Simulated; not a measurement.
# GaN (F-43m): phonon inputs changed, part 2 of 3

Aim: a phonon run on GaN (F-43m) at the usual settings, then tests of other inputs against it.

DFT LDA, scalar-relativistic, plane waves, PAW; PAW set soft_1.

So far, highest frequency on the path or at a solved wavevector (cm⁻¹): step 3 (phonons on a q mesh) 731.

### Step 4. Test: three SCF iterations

The change under test: three SCF iterations. The ground state may not be reached. Against the base run the input also has no typed dielectric and Born tensors and no q mesh.

input.yaml reads:

```yaml
crystal:
  lattice:
    - [0.0, 2.2276025128, 2.2276025128]
    - [2.2276025128, 0.0, 2.2276025128]
    - [2.2276025128, 2.2276025128, 0.0]
  atoms:
    - { symbol: Ga, position: [0.0, 0.0, 0.0] }
    - { symbol: "N", position: [0.75, 0.75, 0.75] }
kpoints:
  mp_grid: { grid: [12, 12, 12] }
hamiltonian:
  xc: lda
  pseudopotentials: { kind: paw, paw: { folder: soft_1 }, xc_functional: pbe }
scf:
  occupations: { method: fixed }
  max_iter: 3
output:
  eigenvalues: true
phonons:
  method: dfpt
```

Command:

```bash
> dft run input.yaml --threads 4 --pin off --max-ram 10240MiB --backend cpu --events-out ev --progress --plain --runs-dir out
```

Numbers of over 12 decimals in the logs are rounded to 6 here.

What it wrote:

```text
zone centre: on kpoints.mp_grid the ground state, and the responses unless they are solved on pairs of k-points, stand on 163 of the mesh's 1728 k-points, reduced under 8 symmetry operations, with k and −k counted as one. Each operation leaves every solved displacement unchanged or reverses it
Engine: dft, x86_64-unknown-linux-gnu
Pseudopotentials: kind: paw
Pseudopotential: Ga, paw, valence charge 13, recommended cutoff 420 eV (normal), soft_1/Ga.paw
Pseudopotential: N, paw, valence charge 5, recommended cutoff 420 eV (normal), soft_1/N.paw
Functional definition: SPW92
  exchange = slater_x
  correlation = pw_c
Crystal: 2 atoms, lattice volume = 22.108 Å³
Basis set: ecut = 420 eV, 411 PW (Γ), exchange–correlation on 48×48×48 points (8 copies of the dense FFT grid, shifted against one another)
Bands: 13, of which v1, the nominal top of the filled ones, is band 9 counted from 1 (8 counted from 0)
Symmetry: 24 space group operations
k-points: 163 of 1728 (irreducible under 8 space group operations, time reversal used)
Non-local potential: Ga, projectors of the file, l = 0: 2, l = 1: 2, l = 2: 3, l = 3: 1
Non-local potential: N, projectors of the file, l = 0: 2, l = 1: 2, l = 2: 1
PAW form: soft (Blöchl's): semilocal exchange-correlation on the pseudo side does not see the compensation charge
PAW frozen core: Ga, regenerated for the run's functional, and the local potential with it (the file was generated under x = pbe(κ = 0.804, μ = 0.219515), c = pbe(β = 0.066725))
PAW frozen core: N, regenerated for the run's functional, and the local potential with it (the file was generated under x = pbe(κ = 0.804, μ = 0.219515), c = pbe(β = 0.066725))
PAW one-centre angular grid: Ga, 590 points (default); XC on 64 Gauss nodes
PAW one-centre angular grid: N, 110 points (default); XC on 64 Gauss nodes
Initial density: superposition of atomic densities (chi_scale 0.1, normalization cell, long waves kept (reshape's long-wave potential 0.00 eV rms))
Initial wavefunctions: pseudopotential atomic-orbital guess
Functional: x = slater, c = lda
SCF iter   1: F=—  HF=-4082.731404 eV  |F-HF|=—  |Δ(HF+E_count)|=         —  Δρ=1.07e-1  dr2=2.22e0  ethr=3.10e-3  ⟨swp⟩=4.1  Hψ=20960  notcnv=0
preconditioner: auto → none  [insulator: Δε(μ)=2.844 eV  Ē_g=19.318 eV  n_scr=8 (ndim 8)  ℏωp=33.5 eV  f_vac=0.000  ε∞_Penn≈4.0]
SCF iter   2: F=—  HF=-4082.214732 eV  |F-HF|=—  |Δ(HF+E_count)|=   5.17e-1  Δρ=5.85e-2  dr2=4.63e-1  ethr=3.10e-3  ⟨swp⟩=4.9  Hψ=15999  notcnv=0
SCF iter   3: F=—  HF=-4082.098504 eV  |F-HF|=—  |Δ(HF+E_count)|=   1.16e-1  Δρ=1.89e-2  dr2=3.95e-2  ethr=2.57e-3  ⟨swp⟩=4.0  Hψ=15245  notcnv=0
Error: did not converge after 3 iterations: dr2 = 3.95e-2 (threshold 1.00e-10), under the density mixer `msr1`, which `scf.mixing.algorithm: auto` chose by the deck's other keys (type `scf.mixing.algorithm: msr1` to keep it); at k-index 0, counted from 0 in this SCF's own list of k-points, the highest band that the last eigensolve's fill by count filled, 9.689428 eV, and the lowest that it left empty, 11.726246 eV, l [...]
```

Wall time 1.1 s (4 threads of Intel Xeon Platinum 8488C (Sapphire Rapids), shared host); peak memory 0.46 GiB.

The run stopped without converging, so none of its numbers is a property of the system.

The program's message: “did not converge after 3 iterations: dr2 = 3.95e-2 (threshold 1.00e-10), under the density mixer `msr1`, which `scf.mixing.algorithm: auto` chose by the deck's other keys (type `scf.mixing.algorithm: …”

The fault put into the input: too few SCF iterations.

### Step 5. Test: spin polarisation on

The change under test: spin polarisation on. A non-magnetic cell should fall back to the same result. Against the base run the input also has no typed dielectric and Born tensors, no q mesh and Gaussian smearing of 0.05 eV.

input.yaml, the sections that differ from step 4:

```yaml
crystal:
  lattice:
    - [0.0, 2.2276025128, 2.2276025128]
    - [2.2276025128, 0.0, 2.2276025128]
    - [2.2276025128, 2.2276025128, 0.0]
  atoms:
    - { symbol: Ga, position: [0.0, 0.0, 0.0], spin: 1.0 }
    - { symbol: "N", position: [0.75, 0.75, 0.75] }
scf:
  occupations: { method: gaussian, width: 0.05 }
output:
  eigenvalues: true
  populations: true
magnetization:
  spin_polarized: true
# kpoints, hamiltonian, phonons: as in step 4
```

What it wrote:

```text
[...]
Crystal: 2 atoms, lattice volume = 22.108 Å³
Basis set: ecut = 420 eV, 411 PW (Γ), exchange–correlation on 48×48×48 points (8 copies of the dense FFT grid, shifted against one another)
Bands: 14, of which v1, the nominal top of the filled ones, is band 9 counted from 1 (8 counted from 0)
Symmetry: 24 space group operations
[...]
k-points: 72 of 1728 (time reversal used)
[...]
Starting moments: Σ|m| = 1 μB on 1 of 2 sites
[...]
SCF 1 converged in 14 iterations: F = -4082.087849 eV  dr2 = 5.50e-11
[...]
Bands: 13, of which v1, the nominal top of the filled ones, is band 9 counted from 1 (8 counted from 0)
k-points: 163 of 1728 (irreducible under 8 space group operations, time reversal used)
[...]
Stability of the state it starts from, as read at its close in the collinear treatment: not read negative (Ritz values of 1 − χ₀K, real part plus size of imaginary part, from 0.73 to 0.83, by its mixing steps under the symmetry group of the SCF that read it); its run was given moments
iter 1 solved again at ethr=1.29e-8 eV; its pass at ethr=3.10e-3 eV (dr2=2.33e-6 eV) is discarded
SCF iter   1: F=—  HF=-4082.087848 eV  |F-HF|=—  |Δ(HF+E_count)|=         —  Δρ=2.35e-7 (↑2.35e-7 ↓2.35e-7)  dr2=5.18e-11  dr2_m=0.00e0  M=0.000 μB ∫|m|=0.000 μB  β_m=0.30  ethr=1.29e-8  ⟨swp⟩=3.2  Hψ=17078  notcnv=0
eigensolver tolerance schedule: the retry pair's looser diagonalisation over-reported the residual by 44901.16 of it (diagonalisation noise at 0.23 of the residual, at the tolerance the schedule requests for it); recorded, not acted on — ethr = c·dr2/N_el stays at c = 1.0e-1
[...]
SCF iter   2: F=—  HF=-4082.087849 eV  |F-HF|=—  |Δ(HF+E_count)|=   4.33e-7  Δρ=3.78e-8 (↑3.78e-8 ↓3.78e-8)  dr2=1.21e-12  dr2_m=0.00e0  M=0.000 μB ∫|m|=0.000 μB  β_m=0.32  ethr=1.00e-12  ⟨swp⟩=3.8  Hψ=10368  notcnv=0
SCF iter   3: F=-4082.087849 eV  HF=-4082.087849 eV  |F-HF|=4.55e-13  |Δ(HF+E_count)|=    0.00e0  Δρ=1.54e-8 (↑1.54e-8 ↓1.54e-8)  dr2=9.10e-14  dr2_m=0.00e0  M=0.000 μB ∫|m|=0.000 μB  ethr=1.00e-12  ⟨swp⟩=3.0  Hψ=7644  notcnv=0
SCF 2 converged in 3 iterations: F = -4082.087849 eV  dr2 = 9.10e-14
[...]
SCF converged after 3 iterations
Magnetization: 0.0000 μB (9.0000 up, 9.0000 down)
Absolute magnetization: 0.0000 μB (∫|ρ↑−ρ↓|)
[...]
Per-site moments (μB) at R_I (Å): [(0.0, 0.795779), (0.0, 0.795779)]
Free energy (F): -4082.087849 eV
[...]
Internal energy: -4082.087849 eV  (E = F + TS)
E sigma→0 (E₀):  -4082.087849 eV
Fermi energy:    10.786783 eV
[...]
--- Band table (eV; the first three rows and the last of 326) ---
  k-point 0 ↑: bands = [... 5 lower, -3.4683, 9.8055, 9.8055, 9.8055, 11.7667, 20.1474, 20.1474, 20.1474]
  k-point 1 ↑: bands = [... 5 lower, -3.4695, 8.9955, 9.7253, 9.7253, 12.3903, 19.7771, 20.2706, 20.2706]
  k-point 2 ↑: bands = [... 5 lower, -3.4701, 7.5114, 9.5173, 9.5173, 13.3165, 19.0935, 20.5188, 20.5188]
  k-point 162 ↓: bands = [... 5 lower, -1.2721, 3.8936, 5.9120, 5.9422, 15.9946, 18.3826, 20.2309, 20.8609]
[...]
ASR residual: 1.388e-5 → 0.000e0 eV/Å²; symmetrization residual: 3.496e-7 eV/Å²
  ASR residual per site (eV/Å²): 6.73e-6 1.39e-5
  Γ frequencies (cm⁻¹): 0.00 0.00 0.00 552.51 552.51 552.51
  non-analytic LO–TO correction: not included (Born effective charges unavailable; polar crystals: no LO–TO splitting at Γ)
--- Löwdin populations: 2 sites ---
  site symbol       q [e]    m [muB]
     0     Ga     12.2470     0.0000
     1      N      5.7279     0.0000
  spilling = 0.001393 (of n_electrons = 18.000000)
```

The job ended after 6.7 s (4 threads; peak memory 0.62 GiB).

This step gave:

```
gap by spin                          : 1.961, 1.961 eV
sum-rule residual before enforcement : 1.39e-5 eV/Å²
```

Without the LO-TO term. Patterns of degenerate modes are one choice out of their space. Modes at Γ, with each element's share of the kinetic energy:

```tsv
mode	frequency (cm⁻¹)	symmetry	Ga %	N %
1	0.0	acoustic	83	17
2	0.0	acoustic	83	17
3	0.0	acoustic	83	17
4	552.5	T2	17	83
5	552.5	T2	17	83
6	552.5	T2	17	83
```

With spin polarisation on the modes at Γ move by less than 0.1 cm⁻¹.

### Step 6. Test: Gaussian smearing 0.3 eV

The change under test: Gaussian smearing 0.3 eV. Smearing changes how the states near the Fermi level or the gap screen a displacement. Against the base run the input also has a 2×2×2 q mesh and no typed dielectric and Born tensors.

input.yaml reads:

```yaml
crystal:
  lattice:
    - [0.0, 2.2276025128, 2.2276025128]
    - [2.2276025128, 0.0, 2.2276025128]
    - [2.2276025128, 2.2276025128, 0.0]
  atoms:
    - { symbol: Ga, position: [0.0, 0.0, 0.0] }
    - { symbol: "N", position: [0.75, 0.75, 0.75] }
kpoints:
  mp_grid: { grid: [12, 12, 12] }
hamiltonian:
  xc: lda
  pseudopotentials: { kind: paw, paw: { folder: soft_1 }, xc_functional: pbe }
scf:
  occupations: { method: gaussian, width: 0.3 }
output:
  eigenvalues: true
phonons:
  method: dfpt
  qmesh: [2, 2, 2]
  temperatures: { t_max: 1000, t_step: 50 }
  qpath:
    path:
      - [[0.0, 0.0, 0.0], [-0.5, -0.5, 0.0], [-0.375, -0.375, 0.25]]
      - [[-0.375, 0.0, 0.375], [0.0, 0.0, 0.0], [0.0, 0.0, 0.5], [-0.5, -0.25, 0.25], [-0.5, -0.5, 0.0]]
    npoints: 10
```

What it wrote:

```text
[...]
Crystal: 2 atoms, lattice volume = 22.108 Å³
Basis set: ecut = 420 eV, 411 PW (Γ), exchange–correlation on 48×48×48 points (8 copies of the dense FFT grid, shifted against one another)
Bands: 13, of which v1, the nominal top of the filled ones, is band 9 counted from 1 (8 counted from 0)
Symmetry: 24 space group operations
k-points: 72 of 1728 (time reversal used)
[...]
SCF iter   1: F=—  HF=-4082.731356 eV  |F-HF|=—  |Δ(HF+E_count)|=         —  Δρ=1.07e-1  dr2=2.22e0  ethr=3.10e-3  ⟨swp⟩=4.0  Hψ=4543  notcnv=0
[...]
SCF iter   8: F=-4082.087849 eV  HF=-4082.087849 eV  |F-HF|=0.00e0  |Δ(HF+E_count)|=  9.09e-13  Δρ=5.63e-8  dr2=3.23e-13  ethr=1.00e-12  ⟨swp⟩=5.0  Hψ=3805  notcnv=0
SCF 1 converged in 8 iterations: F = -4082.087849 eV  dr2 = 3.23e-13
[...]
SCF iter   6: F=-4082.087849 eV  HF=-4082.087849 eV  |F-HF|=4.55e-13  |Δ(HF+E_count)|=    0.00e0  Δρ=1.79e-9  dr2=3.19e-16  ethr=1.00e-12  ⟨swp⟩=1.0  Hψ=2160  notcnv=0
SCF 2 converged in 6 iterations: F = -4082.087849 eV  dr2 = 3.19e-16
k-points: 280 of 1728 (irreducible under 4 space group operations, time reversal used)
[...]
SCF iter   3: F=-4082.087849 eV  HF=-4082.087849 eV  |F-HF|=9.09e-13  |Δ(HF+E_count)|=  9.09e-13  Δρ=1.85e-8  dr2=3.12e-14  ethr=1.00e-12  ⟨swp⟩=1.0  Hψ=8400  notcnv=0
SCF 3 converged in 3 iterations: F = -4082.087849 eV  dr2 = 3.12e-14
[...]
Bands: 10, of which v1, the nominal top of the filled ones, is band 9 counted from 1 (8 counted from 0)
k-points: 182 of 1728 (irreducible under 6 space group operations, time reversal used)
[...]
Eigensolver: Dense (182 Hₖ)
SCF iter   1: F=—  HF=-4082.089781 eV  |F-HF|=—  |Δ(HF+E_count)|=         —  Δρ=4.94e-4  dr2=9.41e-6  ethr=1.00e-1
[...]
SCF iter   4: F=-4082.089780 eV  HF=-4082.089780 eV  |F-HF|=5.34e-9  |Δ(HF+E_count)|=   1.03e-6  Δρ=1.33e-5  dr2=1.49e-8  ethr=1.29e-8
SCF 1 converged in 4 iterations: F = -4082.089780 eV  dr2 = 1.49e-8
[...]
SCF converged after 8 iterations
Free energy (F): -4082.087849 eV
[...]
Internal energy: -4082.087849 eV  (E = F + TS)
E sigma→0 (E₀):  -4082.087849 eV
Entropy (-TS):   -0.000000 eV (-0.000 meV/atom)
Fermi energy:    10.827573 eV
[...]
--- Band table (eV; the first three rows and the last of 72) ---
  k-point 0: bands = [... 5 lower, -3.4683, 9.8055, 9.8055, 9.8055, 11.7667, 20.1474, 20.1474, 20.1474]
  k-point 1: bands = [... 5 lower, -3.4695, 8.9955, 9.7253, 9.7253, 12.3903, 19.7771, 20.2706, 20.2706]
  k-point 2: bands = [... 5 lower, -3.4701, 7.5114, 9.5173, 9.5173, 13.3165, 19.0935, 20.5188, 20.5188]
  k-point 71: bands = [... 5 lower, -1.2721, 3.8936, 5.9120, 5.9422, 15.9946, 18.3826, 20.2309, 20.8609]
[...]
ASR residual: 4.407e-5 → 0.000e0 eV/Å²; symmetrization residual: 9.979e-7 eV/Å²
  ASR residual per site (eV/Å²): 4.41e-5 5.35e-6
  Γ frequencies (cm⁻¹): 0.00 0.00 0.00 552.51 552.51 552.51
  Unit cell's response to a homogeneous field: 3 representative field directions (Σ response iterations 15)
  ε∞ (high-frequency dielectric tensor):
        5.757666    -0.000000    -0.000000
       -0.000000     5.757666     0.000000
       -0.000000     0.000000     5.757666
  ε⁰ (static dielectric tensor): not given — the deck does not say what the cell's rigid motions are, and on a molecule in a box or a wire the rigid rotations would enter the sum over the modes at Γ. For a crystal or a slab, whose only rigid motions are the translations, set phonons.rigid_motions: translations.
  Born effective charges Z* (e; rows j = field, columns β = displacement):
    site 0:
         2.63192   -0.00000    0.00000
        -0.00000    2.63192    0.00000
         0.00000    0.00000    2.63192
    site 1:
        -2.63192    0.00000   -0.00000
         0.00000   -2.63192   -0.00000
        -0.00000   -0.00000   -2.63192
  Z* charge neutrality: 2.168e-4 e pre-enforcement
  solved inside a basis spanned on the 12×12×12 k-mesh, on 12×12×12 k-points, its susceptibility summed on 16×16×16: ε∞ is read to err by 1.5e-2, Z* by 1.3e-2 e; Z* is corrected for what the basis lacks
  optical modes at Γ without the LO–TO term, one row a degenerate level:
      ω (cm⁻¹)  modes    IR ((D/Å)²/amu)
        552.51      3            41.1044
  optical modes at Γ + LO–TO along q̂ = [1.0000, 0.0000, 0.0000]:
      ω (cm⁻¹)  modes    IR ((D/Å)²/amu)
        552.51      2            27.4030
        731.34      1            13.7015
  optical modes at Γ + LO–TO along q̂ = [0.0000, 1.0000, 0.0000]:
      ω (cm⁻¹)  modes    IR ((D/Å)²/amu)
        552.51      2            27.4030
        731.34      1            13.7015
  optical modes at Γ + LO–TO along q̂ = [0.0000, 0.0000, 1.0000]:
      ω (cm⁻¹)  modes    IR ((D/Å)²/amu)
        552.51      2            27.4030
        731.34      1            13.7015
--- Phonons (arbitrary-q DFPT): 3 irreducible q on the 2×2×2 mesh ---
[...]
interpolated dispersion: 63 rows × 6 modes
[...]
```

Wall time 30 s (4 threads); peak memory 0.91 GiB.

This step gave:

- sum-rule residual before enforcement: 4.41e-5 eV/Å²
- miss of the charge sum rule: 2.17e-4 e
- estimated error of the dielectric tensor: 0.01491
- estimated error of the Born charges: 0.01349 e
- highest frequency on the path or at a solved wavevector: 731.3 cm⁻¹
- mean frequency: 419.1 cm⁻¹
- top of the zone-centre spectrum with the field: 731.3 cm⁻¹
- lowest mode on the q mesh (acoustic modes at Γ apart): 137.5 cm⁻¹

Frequencies (cm⁻¹) solved at each irreducible wavevector; negative means imaginary. Frequencies by wavevector, by row:

```tsv
q in reciprocal lattice units	star	mode 1	mode 2	mode 3	mode 4	mode 5	mode 6
0 0 0	1	0	0	0	552.5	552.5	552.5
0 0 -0.5	4	137.5	137.5	341.2	576.5	576.5	698.1
0 -0.5 -0.5	3	193.3	193.3	346.7	615.8	615.8	688.6
```

Without the LO-TO term. Patterns of degenerate modes are one choice out of their space. The modes at Γ (shares of kinetic energy by element, %):

```tsv
mode	frequency (cm⁻¹)	symmetry	Ga %	N %
1	0.0	acoustic	83	17
2	0.0	acoustic	83	17
3	0.0	acoustic	83	17
4	552.5	T2	17	83
5	552.5	T2	17	83
6	552.5	T2	17	83
```

With Gaussian smearing 0.3 eV the modes at Γ move by less than 0.1 cm⁻¹.

(Continued in part 3 of 3.)

[Logs are printed without paths, hosts, clocks, repeated set-up lines and the standing remarks that a program may print on its own settings, such as how far it seeks lower states.]

[Hosts, paths, dates, database ids (printed as entryN), source tags and the programs' standing remarks are cut or masked in the printed files.]
